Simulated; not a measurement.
# Li2MnN2: parallel and opposed starts

Aim: find out whether Li2MnN2 carries moments, and which collinear order costs least.

Method: PBEsol with U = 3.2 eV on Mn d; plane-wave spin-polarised DFT, collinear, default PAW files, self-consistent single point.

**1. The structure**

The structure is trigonal, space group P-3m1 (No. 164). The conventional cell has a = 3.026 Å, b = 3.026 Å, c = 5.423 Å, α = 90.00°, β = 90.00°, γ = 120.00°. Li has 4 N at 1.94 to 2.42 Å and 3 Li at 2.36 Å nearest. Mn has 6 N at 2.05 Å nearest. Nearest to N lie 4 Li at 1.94 to 2.42 Å and 3 Mn at 2.05 Å. Farther neighbours and most contacts between anions are not listed.

As a file:

```cif
data_structure
_symmetry_space_group_name_H-M 'P 1'
_symmetry_Int_Tables_number 1
_cell_length_a 3.0263
_cell_length_b 3.0263
_cell_length_c 5.4232
_cell_angle_alpha 90.000
_cell_angle_beta 90.000
_cell_angle_gamma 120.000
_cell_volume 43.01
loop_
_atom_site_label
_atom_site_type_symbol
_atom_site_fract_x
_atom_site_fract_y
_atom_site_fract_z
_atom_site_occupancy
Li1 Li 0.66667 0.33333 0.35374 1
Li2 Li 0.33333 0.66667 0.64626 1
Mn3 Mn 0.00000 0.00000 0.00000 1
N4 N 0.66667 0.33333 0.80068 1
N5 N 0.33333 0.66667 0.19932 1
```

**2. Order 1, typed as ferro +**

The density is converged from the given moments; the state reached depends on that start.

All moments start parallel, the simplest order.

Input file input.yaml:

```yaml
crystal:
  lattice:
    - [3.0263108743, 0.0, 0.0]
    - [-1.5131554371, 2.6208620969, 0.0]
    - [0.0, 0.0, 5.4232150044]
  atoms:
    - { symbol: Li, position: [0.66666667, 0.33333333, 0.353737] }
    - { symbol: Li, position: [0.33333333, 0.66666667, 0.646263] }
    - { symbol: Mn, position: [0.0, 0.0, 0.0], spin: 4.5 }
    - { symbol: "N", position: [0.66666667, 0.33333333, 0.800681] }
    - { symbol: "N", position: [0.33333333, 0.66666667, 0.199319] }
magnetization:
  spin_polarized: true
kpoints:
  mp_grid: { grid: [12, 12, 6] }
hamiltonian:
  xc: pbesol
  hubbard:
    sites: [{ species: Mn, l: d, u_eff: 3.2 }]
    projectors: ortho-atomic
scf:
  occupations: { method: fermi_dirac, width: 0.02 }
checkpoint:
  write: ground.run
  compress: false
  write_wavefunctions: false
  write_every: 100000
```

Launch:

```sh
$ dft run input.yaml --threads 4 --pin off --max-ram 8192MiB --backend cpu --events-out ev --progress --plain --runs-dir out
```

Numbers of over 12 decimals in the logs are rounded to 6 here.

Log:

```text
Engine: dft, aarch64-unknown-linux-gnu
Pseudopotentials: kind: paw
Pseudopotential: Li, paw, valence charge 3, recommended cutoff 420 eV (normal), Li.paw
Pseudopotential: Mn, paw, valence charge 15, recommended cutoff 420 eV (normal), Mn.paw
Pseudopotential: N, paw, valence charge 5, recommended cutoff 420 eV (normal), N.paw
Functional definition: PBEsol
  exchange = pbesol_x
  correlation = pbesol_c
Crystal: 5 atoms, lattice volume = 43.014 Å³
Basis set: ecut = 420 eV, 835 PW (Γ)
Bands: 23, of which v1, the nominal top of the filled ones, is band 16 counted from 1 (15 counted from 0)
Symmetry: 12 space group operations
Space group: P-3m1 (ITA 164), of the structure as read, at distance tolerance 3.5e-5 Å
Magnetic group: BNS 164.85 (UNI 1315), of the structure as read, at distance tolerance 3.5e-5 Å
k-points: 100 of 864
Non-local potential: Li, projectors of the file, l = 0: 3, l = 1: 2, l = 2: 1
Non-local potential: Mn, projectors of the file, l = 0: 3, l = 1: 2, l = 2: 3, l = 3: 1
Non-local potential: N, projectors of the file, l = 0: 2, l = 1: 2, l = 2: 1
PAW form: soft (Blöchl's): semilocal exchange-correlation on the pseudo side does not see the compensation charge
PAW frozen core: Mn, regenerated for the run's functional, and the local potential with it (the file was generated under x = pbe(κ = 0.804, μ = 0.219515), c = pbe(β = 0.066725))
PAW frozen core: N, regenerated for the run's functional, and the local potential with it (the file was generated under x = pbe(κ = 0.804, μ = 0.219515), c = pbe(β = 0.066725))
PAW one-centre angular grid: Li, 110 points (default); XC on 64 Gauss nodes
PAW one-centre angular grid: Mn, 590 points (default); XC on 64 Gauss nodes
PAW one-centre angular grid: N, 110 points (default); XC on 64 Gauss nodes
Initial density: superposition of atomic densities (chi_scale 0.1, normalization cell, long waves kept (reshape's long-wave potential 0.09 eV rms))
Starting moments: Σ|m| = 4.5 μB on 1 of 5 sites
Initial wavefunctions: pseudopotential atomic-orbital guess
Functional: x = pbesol(κ = 0.804, μ = 0.123457), c = pbesol(β = 0.046)
SCF iter   1: F=—  HF=-5031.346276 eV  |F-HF|=—  |Δ(HF+E_count)|=         —  Δρ=5.65e-2 (↑4.31e-2 ↓5.65e-2)  dr2=1.26e0  dr2_m=7.25e-1  M=3.000 μB ∫|m|=4.275 μB  β_m=0.30  ethr=3.10e-3  ⟨swp⟩=4.8  Hψ=17453  notcnv=0
preconditioner: auto → none  [insulator: Δε(μ)=0.400 eV  Ē_g=11.679 eV  σ=0.020 eV  W_gap=1.00  n_scr=10 (ndim 8)  ℏωp=24.7 eV  f_vac=0.000  D(μ)=0.00/eV (n_scr^D=0)  ε∞_Penn≈5.5]
SCF iter   2: F=—  HF=-5031.515625 eV  |F-HF|=—  |Δ(HF+E_count)|=   1.69e-1  Δρ=4.37e-2 (↑2.83e-2 ↓4.37e-2)  dr2=3.85e-1  dr2_m=3.84e-1  M=3.000 μB ∫|m|=4.182 μB  β_m=0.30  ethr=3.10e-3  ⟨swp⟩=2.1  Hψ=7487  notcnv=0  defer=405
SCF iter   3: F=—  HF=-5031.734067 eV  |F-HF|=—  |Δ(HF+E_count)|=   2.18e-1  Δρ=3.45e-2 (↑3.45e-2 ↓2.60e-2)  dr2=2.42e-1  dr2_m=3.14e-1  M=3.000 μB ∫|m|=4.071 μB  β_m=0.30  ethr=1.24e-3  ⟨swp⟩=2.1  Hψ=6214  notcnv=0  defer=405
SCF iter   4: F=—  HF=-5031.862794 eV  |F-HF|=—  |Δ(HF+E_count)|=   1.29e-1  Δρ=2.27e-2 (↑2.27e-2 ↓2.07e-2)  dr2=2.48e-2  dr2_m=1.74e-1  M=3.000 μB ∫|m|=4.008 μB  β_m=0.30  ethr=7.82e-4  ⟨swp⟩=2.2  Hψ=6791  notcnv=0  defer=408
SCF iter   5: F=—  HF=-5031.946075 eV  |F-HF|=—  |Δ(HF+E_count)|=   8.33e-2  Δρ=1.64e-2 (↑1.64e-2 ↓1.62e-2)  dr2=2.03e-4  dr2_m=1.05e-1  M=3.000 μB ∫|m|=3.957 μB  β_m=0.30  ethr=7.98e-5  ⟨swp⟩=2.4  Hψ=7306  notcnv=0  defer=408
SCF iter   6: F=—  HF=-5031.991070 eV  |F-HF|=—  |Δ(HF+E_count)|=   4.50e-2  Δρ=1.38e-2 (↑1.38e-2 ↓1.27e-2)  dr2=4.47e-4  dr2_m=6.90e-2  M=3.000 μB ∫|m|=3.908 μB  β_m=0.30  ethr=6.54e-7  ⟨swp⟩=2.0  Hψ=8281  notcnv=0  defer=408
SCF iter   7: F=—  HF=-5032.018030 eV  |F-HF|=—  |Δ(HF+E_count)|=   2.70e-2  Δρ=1.07e-2 (↑1.07e-2 ↓1.06e-2)  dr2=2.83e-5  dr2_m=4.49e-2  M=3.000 μB ∫|m|=3.867 μB  β_m=0.30  ethr=6.54e-7  ⟨swp⟩=2.0  Hψ=8306  notcnv=0  defer=409
SCF iter   8: F=—  HF=-5032.034669 eV  |F-HF|=—  |Δ(HF+E_count)|=   1.66e-2  Δρ=8.79e-3 (↑8.76e-3 ↓8.79e-3)  dr2=3.16e-6  dr2_m=3.04e-2  M=3.000 μB ∫|m|=3.831 μB  β_m=0.30  ethr=9.12e-8  ⟨swp⟩=2.0  Hψ=8417  notcnv=0  defer=409
SCF iter   9: F=—  HF=-5032.045280 eV  |F-HF|=—  |Δ(HF+E_count)|=   1.06e-2  Δρ=7.54e-3 (↑7.54e-3 ↓7.18e-3)  dr2=4.07e-5  dr2_m=2.13e-2  M=3.000 μB ∫|m|=3.799 μB  β_m=0.30  ethr=1.02e-8  ⟨swp⟩=3.2  Hψ=9931  notcnv=0  defer=409
Mixer restart at iter 9: flushing history
spin-set hold released at iteration 9 (site moments contracting): the magnetisation degrees of freedom join the quasi-Newton model from the next iteration; the mixer history was flushed
SCF iter  10: F=—  HF=-5032.052251 eV  |F-HF|=—  |Δ(HF+E_count)|=   6.97e-3  Δρ=6.18e-3 (↑6.18e-3 ↓6.12e-3)  dr2=2.33e-5  dr2_m=1.49e-2  M=3.000 μB ∫|m|=3.772 μB  β_m=0.47  ethr=1.02e-8  ⟨swp⟩=2.6  Hψ=8834  notcnv=0  defer=409
SCF iter  11: F=—  HF=-5032.066994 eV  |F-HF|=—  |Δ(HF+E_count)|=   1.47e-2  Δρ=4.77e-3 (↑4.77e-3 ↓7.57e-4)  dr2=7.80e-3  dr2_m=2.96e-3  M=3.000 μB ∫|m|=3.671 μB  β_m=0.49  ethr=1.02e-8  ⟨swp⟩=3.1  Hψ=11604  notcnv=0  defer=409
SCF iter  12: F=—  HF=-5032.067977 eV  |F-HF|=—  |Δ(HF+E_count)|=   9.83e-4  Δρ=1.89e-3 (↑9.96e-4 ↓1.89e-3)  dr2=1.40e-3  dr2_m=6.23e-4  M=3.000 μB ∫|m|=3.624 μB  β_m=0.60  ethr=1.02e-8  ⟨swp⟩=3.1  Hψ=11937  notcnv=0  defer=409
SCF iter  13: F=—  HF=-5032.068317 eV  |F-HF|=—  |Δ(HF+E_count)|=   3.40e-4  Δρ=6.63e-4 (↑4.94e-4 ↓6.63e-4)  dr2=3.11e-5  dr2_m=1.30e-4  M=3.000 μB ∫|m|=3.606 μB  β_m=0.80  ethr=1.02e-8  ⟨swp⟩=2.9  Hψ=9669  notcnv=0  defer=409
SCF iter  14: F=—  HF=-5032.068440 eV  |F-HF|=—  |Δ(HF+E_count)|=   1.24e-4  Δρ=1.01e-4 (↑1.01e-4 ↓9.23e-5)  dr2=2.49e-6  dr2_m=2.94e-6  M=3.000 μB ∫|m|=3.593 μB  β_m=0.82  ethr=1.02e-8  ⟨swp⟩=3.0  Hψ=8204  notcnv=0  defer=409
SCF iter  15: F=—  HF=-5032.068443 eV  |F-HF|=—  |Δ(HF+E_count)|=   2.42e-6  Δρ=3.30e-5 (↑3.06e-5 ↓3.30e-5)  dr2=1.11e-6  dr2_m=3.14e-7  M=3.000 μB ∫|m|=3.591 μB  β_m=0.75  ethr=8.04e-9  ⟨swp⟩=2.0  Hψ=7166  notcnv=0  defer=409
SCF iter  16: F=—  HF=-5032.068443 eV  |F-HF|=—  |Δ(HF+E_count)|=   6.47e-8  Δρ=1.28e-5 (↑7.01e-6 ↓1.28e-5)  dr2=1.93e-7  dr2_m=1.07e-8  M=3.000 μB ∫|m|=3.590 μB  β_m=0.60  ethr=3.57e-9  ⟨swp⟩=2.0  Hψ=5885  notcnv=0  defer=409
iter 17 met the thresholds in force, and the SCF goes on: an eigenvalue changes by 0.06 meV, over its tolerance of 0.05 meV (output.eigenvalues, Limitations)
SCF iter  17: F=-5032.068443 eV  HF=-5032.068443 eV  |F-HF|=4.82e-9  |Δ(HF+E_count)|=   5.01e-8  Δρ=3.92e-6 (↑3.92e-6 ↓3.46e-6)  dr2=1.17e-9  dr2_m=5.07e-9  M=3.000 μB ∫|m|=3.590 μB  β_m=0.79  ethr=3.23e-10  ⟨swp⟩=2.2  Hψ=8556  notcnv=0
SCF iter  18: F=-5032.068443 eV  HF=-5032.068443 eV  |F-HF|=3.37e-10  |Δ(HF+E_count)|=   6.99e-9  Δρ=1.15e-6 (↑1.07e-6 ↓1.15e-6)  dr2=1.78e-10  dr2_m=4.52e-10  M=3.000 μB ∫|m|=3.590 μB  ethr=3.77e-12  ⟨swp⟩=1.5  Hψ=12136  notcnv=0
SCF 1 converged in 18 iterations: F = -5032.068443 eV  dr2 = 1.78e-10
  greatest PAW one-centre occupation: 1.000 electrons in one spin orbital (limit 2), on the Li atom at site 1 (counted from 0), in its partial waves of l = 0
SCF converged after 18 iterations
an eigenvalue changed by more than its tolerance at an iteration that met the thresholds in force, so the SCF went on 1 time: the last check found none over its tolerance
Magnetization: 3.0000 μB (17.0000 up, 14.0000 down)
Absolute magnetization: 3.5910 μB (∫|ρ↑−ρ↓|, with the PAW one-centre terms)
Spin contamination: 0.1685 ħ² per cell (⟨S²⟩ above its minimum at these occupations)
Per-site moments (μB) at R_I (Å): [(-0.00693987, 0.799246), (-0.00693987, 0.799246), (2.898321, 0.847515), (-0.114818, 0.799246), (-0.114818, 0.799246)]
Free energy (F): -5032.068443 eV
Harris-Foulkes:  -5032.068443 eV  (|F-HF|=3.37e-10)
Internal energy: -5032.068443 eV  (E = F + TS)
E sigma→0 (E₀):  -5032.068443 eV
Fermi energy:    9.773798 eV
--- Per-component energies (eV) ---
  E_band       = -439.187342
  E_kinetic    = 606.432678
  E_local      = -3325.240738  (includes V_loc(G=0)·N_el)
  E_nonlocal   = 266.104427
  E_hartree    = 1348.318558
  E_xc         = -254.524887
  E_vxc        = -326.532030  (∫ρ·V_xc dr)
  E_hubbard    = 1.987112  (on-site DFT+U / exact-exchange correction)
  E_vhub       = -4.604544  (the Hubbard potential's part of the band-sum identity)
  E_paw        = -1550.680582  (= ΣΔE_a)
  E_vpaw       = -351.985113  (= ΣTr[D̂ρ^β])
  E_aug_tail   = 0.000161  (compensation charges beyond the density's cutoff)
  E_ewald      = -2124.691020
  E_core_change = 0.225848  (= ΣΔE_core)
  E_smearing   = -0.000000  (= −TS)
  E_closure    = 0.000000  (closes the sum)
  Σ components = -5032.068443   (vs F -5032.068443, Δ=0.00e0)
Occupation matrices written to <dir>
```

Wall time 6.2 s (4 threads of Arm Neoverse V1, shared host); peak memory 0.47 GiB; 23 s of CPU time.

In the SCF lines HF is the Harris–Foulkes energy and dr2 the Hartree energy of the density residual, in eV; the loop may stop once dr2 is under the threshold and the program's other checks hold. Hψ counts applications of the Hamiltonian.

Site moment by atom:

| atom | site moment (μB) |
| --- | --- |
| Li1 | -0.01 |
| Li2 | -0.01 |
| Mn3 | 2.90 |
| N4 | -0.11 |
| N5 | -0.11 |

The run ends ferromagnetic, with moments up to 2.90 μB.

**3. Order 2, typed as antiferro q=(0,1/2,0) +−**

Wavevectors q are in fractions of the reciprocal vectors of the first cell as typed.

Opposed moments come next; the k mesh has the same density, so that energies compare.

The shells start from the occupation matrices of the lowest run so far, in the hope that the orders share one orbital state.

The cell is doubled to 10 atoms to hold this order.

Input file input.yaml:

```yaml
crystal:
  lattice:
    - [3.0263108743, 0.0, 0.0]
    - [-3.0263108742, 5.2417241938, 0.0]
    - [0.0, 0.0, 5.4232150044]
  atoms:
    - { symbol: Li, position: [0.66666667, 0.166666665, 0.353737] }
    - { symbol: Li, position: [0.66666667, 0.666666665, 0.353737] }
    - { symbol: Li, position: [0.33333333, 0.333333335, 0.646263] }
    - { symbol: Li, position: [0.33333333, 0.833333335, 0.646263] }
    - { symbol: Mn, position: [0.0, 0.0, 0.0], spin: 4.5 }
    - { symbol: Mn, position: [0.0, 0.5, 0.0], spin: -4.5 }
    - { symbol: "N", position: [0.66666667, 0.166666665, 0.800681] }
    - { symbol: "N", position: [0.66666667, 0.666666665, 0.800681] }
    - { symbol: "N", position: [0.33333333, 0.333333335, 0.199319] }
    - { symbol: "N", position: [0.33333333, 0.833333335, 0.199319] }
magnetization:
  spin_polarized: true
kpoints:
  mp_grid: { grid: [12, 6, 6] }
hamiltonian:
  xc: pbesol
  hubbard:
    occupation_matrices:
      a2_more:
        matrix:
          - [0.991, 0.0, 0.0, 0.0, 0.0]
          - [0.0, 0.7754, 0.0, 0.0, -0.1594]
          - [0.0, 0.0, 0.7754, -0.1594, 0.0]
          - [0.0, 0.0, -0.1594, 0.8753, 0.0]
          - [0.0, -0.1594, 0.0, 0.0, 0.8753]
      a2_less:
        matrix:
          - [0.1056, 0.0, 0.0, 0.0, 0.0]
          - [0.0, 0.2811, 0.0, 0.0, 0.1135]
          - [0.0, 0.0, 0.2811, 0.1135, 0.0]
          - [0.0, 0.0, 0.1135, 0.2008, 0.0]
          - [0.0, 0.1135, 0.0, 0.0, 0.2008]
    sites:
      - { site: 4, l: d, u_eff: 3.2, starting_ns: [{ spin: up, occupation_matrix: a2_more }, { spin: down, occupation_matrix: a2_less }] }
      - { site: 5, l: d, u_eff: 3.2, starting_ns: [{ spin: up, occupation_matrix: a2_less }, { spin: down, occupation_matrix: a2_more }] }
    projectors: ortho-atomic
scf:
  occupations: { method: fermi_dirac, width: 0.02 }
  lower_state_search: "off"
checkpoint:
  write: ground.run
  compress: false
  write_wavefunctions: false
  write_every: 100000
```

Log:

```text
[...]
Crystal: 10 atoms, lattice volume = 86.029 Å³
Basis set: ecut = 420 eV, 1677 PW (Γ)
Bands: 46, of which v1, the nominal top of the filled ones, is band 31 counted from 1 (30 counted from 0)
Symmetry: 4 space group operations
[...]
k-points: 134 of 432
[...]
Starting moments: Σ|m| = 9 μB on 2 of 10 sites
Starting magnetic order: antiferromagnet; a translation exchanges its spin sublattices: spin-degenerate at every k-point
[...]
the translation (0, 0.5, 0) carries every atom to within crystal.symmetry.tolerance of an atom of its element with the starting moment reversed, but both spin channels are solved: the dense FFT box has an odd point count along it
SCF iter   1: F=—  HF=-10063.299432 eV  |F-HF|=—  |Δ(HF+E_count)|=         —  Δρ=5.79e-2 (↑5.79e-2 ↓5.79e-2)  dr2=2.74e0  dr2_m=2.09e0  M=0.000 μB ∫|m|=7.579 μB  β_m=0.30  ethr=3.10e-3  ⟨swp⟩=5.3  Hψ=43096  notcnv=0  defer=301
[...]
spin=Collinear: Resta preconditioning applied to the charge; magnetization (m = ρ↑ − ρ↓) channel mixes plain (no charge-response kernel on spin).
SCF iter   2: F=—  HF=-10063.478542 eV  |F-HF|=—  |Δ(HF+E_count)|=   1.79e-1  Δρ=4.28e-2 (↑4.28e-2 ↓4.28e-2)  dr2=1.02e0  dr2_m=1.17e0  M=0.000 μB ∫|m|=7.504 μB  β_m=0.30  ethr=3.10e-3  ⟨swp⟩=2.0  Hψ=16880  notcnv=0  defer=1588
[...]
SCF iter  15: F=-10064.022212 eV  HF=-10064.022212 eV  |F-HF|=6.71e-9  |Δ(HF+E_count)|=   1.17e-7  Δρ=3.56e-6 (↑2.55e-6 ↓3.56e-6)  dr2=1.11e-8  dr2_m=5.01e-9  M=0.000 μB ∫|m|=6.998 μB  ethr=1.61e-10  ⟨swp⟩=1.0  Hψ=31850  notcnv=0
SCF 1 converged in 15 iterations: F = -10064.022212 eV  dr2 = 1.11e-8
[...]
SCF converged after 15 iterations
Magnetization: 0.0000 μB (31.0000 up, 31.0000 down)
Absolute magnetization: 7.0098 μB (∫|ρ↑−ρ↓|, with the PAW one-centre terms)
[...]
Per-site moments (μB) at R_I (Å): [(0.00828775, 0.799246), (-0.00828777, 0.799246), (-0.00828777, 0.799246), (0.00828775, 0.799246), (2.799174, 0.847515), (-2.799178, 0.847515), (-0.033311, 0.799246), (0.033311, 0.799246), (0.033311, 0.799246), (-0.033311, 0.799246)]
Free energy (F): -10064.022212 eV
[...]
Internal energy: -10064.022212 eV  (E = F + TS)
E sigma→0 (E₀):  -10064.022212 eV
Fermi energy:    9.754995 eV
[...]
--- Specified on-site occupations, and those of the state reported ---
  electrons in the specified blocks: 10.7236 specified, 10.7466 found
  site 4 (l=d) ↑: largest change of an orbital's occupation 0.0368; electrons 4.2924 specified, 4.2486 found; spectral distance 0.0364
  site 5 (l=d) ↓: largest change of an orbital's occupation 0.0368; electrons 4.2924 specified, 4.2486 found; spectral distance 0.0363
[...]
Occupation matrices written to <dir>
```

Run time: 26 s. Hardware: 4 threads; peak memory 1.1 GiB; 1.7 min of CPU time.

Site moment by atom:

| atom | site moment (μB) |
| --- | --- |
| Li1 | 0.01 |
| Li2 | -0.01 |
| Li3 | -0.01 |
| Li4 | 0.01 |
| Mn5 | 2.80 |
| Mn6 | -2.80 |
| N7 | -0.03 |
| N8 | 0.03 |
| N9 | 0.03 |
| N10 | -0.03 |

The run ends antiferromagnetic, with moments up to 2.80 μB, 11.5 meV an atom above the first run in free energy.

(Continued in part 2 of 2.)

[Logs and program files are shortened in this print: banners, set-up blocks, solver, clock and traceback lines can be left out without a mark of their own.]

[Logs are printed without paths, hosts, clocks, repeated set-up lines and the standing remarks that a program may print on its own settings, such as how far it seeks lower states.]

[Hosts, paths, dates, database ids (printed as entryN), source tags and the programs' standing remarks are cut or masked in the printed files.]

[Where a cell is said to come from a database of computed structures, the database is the Materials Project.]
